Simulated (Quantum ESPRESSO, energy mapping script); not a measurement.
# CrPdO2: exchange couplings from total energies, part 2 of 2

Aim: the exchange couplings of CrPdO2 from the energies of a few collinear orders, and the ordering temperature that they give.

PBE with U = 2 eV on Cr d, ortho-atomic projectors; plane waves, U on orthogonalised atomic orbitals unless named otherwise, collinear spin, no spin–orbit coupling.

So far. Step 4 (Parallel start in cell B (8 atoms)): The run ends ferromagnetic. For each magnetic atom its energy differs from the parallel run of the first cell by -0.01 meV, an error that one common reference would have brought in. Step 5 (Compensated +− start in cell B (8 atoms)): The run ends antiferromagnetic, 20.81 meV a magnetic atom below the parallel order of its cell (energies taken at zero occupation width, not the printed F).

## 6. Order 5: parallel, cell C of 8 atoms

Level of this step: PBE with U = 2 eV on Cr d, ortho-atomic projectors, GBRV potentials (Quantum ESPRESSO).

The parallel order again, as the reference for this cell.

This run holds the same structure in another cell (b 5.099 → 2.944 Å, c 6.255 → 12.158 Å, α 97.8 → 83.0°, β 103.6 → 83.0°, γ 90.0 → 60.0°).

Input file pw.in:

```
&control
  calculation = 'scf'
  prefix = 'pw'
  outdir = './tmp/'
  pseudo_dir = './pseudo/'
  verbosity = 'low'
/
&system
  ibrav = 0
  nat = 8
  ntyp = 3
  ecutwfc = 45
  ecutrho = 360
  nbnd = 64
  occupations = 'smearing'
  smearing = 'fd'
  degauss = 0.00367493
  nspin = 2
  starting_magnetization(1) = 0.2143
/
&electrons
  conv_thr = 2.0e-08
  electron_maxstep = 120
  mixing_beta = 0.3
  mixing_mode = 'plain'
/
ATOMIC_SPECIES
  Cr 51.9961 Cr.upf
  Pd 106.4200 Pd.upf
  O 15.9990 O.upf
CELL_PARAMETERS angstrom
  1.47205629 -2.54967629 0.00000000
  2.94411258 0.00000000 0.00000000
  1.47205629 -0.84989210 12.03879528
ATOMIC_POSITIONS crystal
  Cr 0.75000000 0.75000000 0.75000000
  Cr 0.25000000 0.25000000 0.25000000
  Pd 0.00000000 0.00000000 0.00000000
  Pd 0.50000000 0.50000000 0.50000000
  O 0.55566295 0.55566295 0.33301114
  O 0.05566296 0.05566296 0.83301114
  O 0.94433705 0.94433705 0.16698886
  O 0.44433704 0.44433704 0.66698886
K_POINTS automatic
  12 12 12 0 0 0
HUBBARD {ortho-atomic}
U Cr-3d 2
```

Started as:

```
$ OMP_NUM_THREADS=1 mpirun -n 8 pw.x -nk 8 -in pw.in > pw.out
```

Log:

```text
[banner, memory and clock lines left out]
Program PWSCF v.7.5 starts
[...]
unit-cell volume          =     609.8445 (a.u.)^3
     number of atoms/cell      =            8
[...]
number of electrons       =        84.00
     number of Kohn-Sham states=           64
     kinetic-energy cutoff     =      45.0000  Ry
     charge density cutoff     =     360.0000  Ry
[...]
The total energy is F=E-TS. E is the sum of the following terms:
     one-electron contribution =    -319.25467546 Ry
     hartree contribution      =     212.23714021 Ry
     xc contribution           =    -137.14988828 Ry
     ewald contribution        =    -633.62375604 Ry
     Hubbard energy            =       0.14962035 Ry
     total magnetization       =     5.74 Bohr mag/cell
     absolute magnetization    =     6.24 Bohr mag/cell
     convergence has been achieved in  25 iterations
[key lines of the parts left out:]
!    total energy              =    -877.64244220 Ry
the Fermi energy is    13.2973 ev
```

Elapsed: 5.7 min, on 8 MPI ranks of Arm Neoverse V2, shared host; peak memory 2.4 GiB.

The run ends ferromagnetic. For each magnetic atom its energy differs from the parallel run of the first cell by -2.19 meV, an error that one common reference would have brought in.

## 7. Order 6: compensated +−, cell C of 8 atoms

This order reverses 0 of the 6 neighbours at 2.94 Å and 6 of the 6 neighbours at 6.25 Å, counted for an average magnetic atom.

Changes to pw.in since step 6:

```diff
@@ -10,6 +10,6 @@
   nat = 8
-  ntyp = 3
+  ntyp = 4
   ecutwfc = 45
   ecutrho = 360
-  nbnd = 64
+  nbnd = 61
   occupations = 'smearing'
@@ -19,2 +19,3 @@
   starting_magnetization(1) = 0.2143
+  starting_magnetization(2) = -0.2143
 /
@@ -27,3 +28,4 @@
 ATOMIC_SPECIES
-  Cr 51.9961 Cr.upf
+  Cr1 51.9961 Cr.upf
+  Cr2 51.9961 Cr.upf
   Pd 106.4200 Pd.upf
@@ -35,4 +37,4 @@
 ATOMIC_POSITIONS crystal
-  Cr 0.75000000 0.75000000 0.75000000
-  Cr 0.25000000 0.25000000 0.25000000
+  Cr1 0.75000000 0.75000000 0.75000000
+  Cr2 0.25000000 0.25000000 0.25000000
   Pd 0.00000000 0.00000000 0.00000000
@@ -46,2 +48,3 @@
 HUBBARD {ortho-atomic}
-U Cr-3d 2
+U Cr1-3d 2
+U Cr2-3d 2
```

Log:

```text
[banner, memory and clock lines left out]
Program PWSCF v.7.5 starts
[...]
unit-cell volume          =     609.8445 (a.u.)^3
     number of atoms/cell      =            8
[...]
number of electrons       =        84.00
     number of Kohn-Sham states=           61
     kinetic-energy cutoff     =      45.0000  Ry
     charge density cutoff     =     360.0000  Ry
[...]
The total energy is F=E-TS. E is the sum of the following terms:
     one-electron contribution =    -319.24085437 Ry
     hartree contribution      =     212.21941306 Ry
     xc contribution           =    -137.14599189 Ry
     ewald contribution        =    -633.62375604 Ry
     Hubbard energy            =       0.15018941 Ry
     total magnetization       =    -0.00 Bohr mag/cell
     absolute magnetization    =     6.14 Bohr mag/cell
     convergence has been achieved in  25 iterations
[key lines of the parts left out:]
!    total energy              =    -877.64231653 Ry
the Fermi energy is    13.3086 ev
```

The job ended after 5.7 min (8 MPI ranks; peak memory 2.4 GiB).

The run ends antiferromagnetic, 2.33 meV a magnetic atom above the parallel order of its cell (energies taken at zero occupation width, not the printed F).

## 8. The fit

Each energy difference is a sum of couplings weighted by the pairs that the order reverses. A few near shells are fitted to the differences by least squares. Energies are those extrapolated to zero occupation width, not the free energies F.

The orders side by side; each is measured from the parallel order in the same cell and on the same mesh:

| order | atoms | energy (meV a magnetic atom) | moments (μB) | moments kept as typed | opposed neighbours at 2.94, 6.25 Å |
| --- | --- | --- | --- | --- | --- |
| parallel in cell A | 8 | 0.00 | 2.43 | yes | 0, 0 |
| compensated +− in cell A | 8 | -17.85 | 2.39 | yes | 4, 4 |
| parallel in cell B | 8 | 0.00 | 2.43 | yes | 0, 0 |
| compensated +− in cell B | 8 | -20.81 | 2.38 | yes | 4, 2 |
| parallel in cell C | 8 | 0.00 | 2.43 | yes | 0, 0 |
| compensated +− in cell C | 8 | 2.33 | 2.42 | yes | 0, 6 |

Couplings from the energies, with E = −Σ J e·e over ordered pairs:

```csv
pair,distance (Å),neighbours,J (meV)
Cr–Cr,2.94,6,-2.58
Cr–Cr,6.25,6,0.223
```

These orders cannot tell some unfitted shells from fitted ones: the value at 2.94 Å holds J(2.94) + J(5.10) + 2 J(7.79) and the value at 6.25 Å holds J(6.25) + 2 J(7.51); other unfitted shells add to the values wholly or in part. No temperature is drawn.

Adding the shell at 6.91 Å gives -2.6, 0.33 and -0.14 meV, an exact solve that tests nothing.

The script's first fit took in one more shell; these couplings were computed anew from the same energies.

Limits of this fit: the parallel runs differ by 2.2 meV between cells, so mesh or basis is not converged.

## 9. Beside the first set of runs

The first set of orders, under PBE+U (4 eV), QE, GBRV, took 3.2 h of CPU time summed over its finished orders (seed run apart), these 4 h.

```csv
quantity,this set,first set
"J at 2.94 Å, meV",-2.58,-0.972
"J at 6.25 Å, meV",0.223,0.267
```

The coupling that led in the first set goes from -0.972 to -2.58 meV.

## 10. Outcome

```json
{
  "lowest order tried": "compensated +− in cell B",
  "largest fitted value (a combination of shells), Cr–Cr at 2.94 Å": "-2.58 meV"
}
```

**Reading.** Of the orders tried, CrPdO2 prefers the order “compensated +− in cell B” under PBE+U (2 eV), QE, GBRV, with 4 of 6 neighbours at 2.94 Å and 2 of 6 neighbours at 6.25 Å opposed. Orders that were not tried, spirals among them, may lie lower. The coupling at 2.94 Å is 2.7 times that of the first set, at 1.3 times the CPU time. The largest fitted value is -2.6 meV, at 2.94 Å. It is a combination of shells that these orders cannot split, so neither its size nor its sign can be laid on that pair alone. The orders also reverse pairs at 5.10 and 6.91 Å, which are not fitted, so the fitted values hold their part too. No fitted order reverses the pairs at 5.89 Å, so their coupling is unknown and is set to zero in the model. With 3 differences for 2 couplings the fit misses by 1.0 meV at most, a small part of the spread. Taking in the shell at 6.91 Å as well gives -2.6, 0.33 and -0.14 meV. The shorter fit, which has an equation to spare, is the one used. In the fitted orders moments change by up to 1.8 % against the parallel run of the same cell, so their size stays put. Every order is gapless on its mesh at this level. In a metal exchange reaches farther, and a short model of fixed moments is less apt; where the compound is in fact an insulator, these couplings come from a wrongly metallic state. With a near shell that the orders cannot separate, no temperature is given. The fit is in doubt: the parallel runs differ by 2.2 meV between cells, so mesh or basis is not converged. The couplings are then rough, the small ones most of all.

[Logs and program files are shortened in this print: banners, set-up blocks, solver, clock and traceback lines can be left out without a mark of their own.]

[Logs are printed without paths, hosts, clocks, repeated set-up lines and the standing remarks that a program may print on its own settings, such as how far it seeks lower states.]

[Hosts, paths, dates, database ids (printed as entryN), source tags and the programs' standing remarks are cut or masked in the printed files.]

[Where a cell is said to come from a database of computed structures, the database is the Materials Project.]
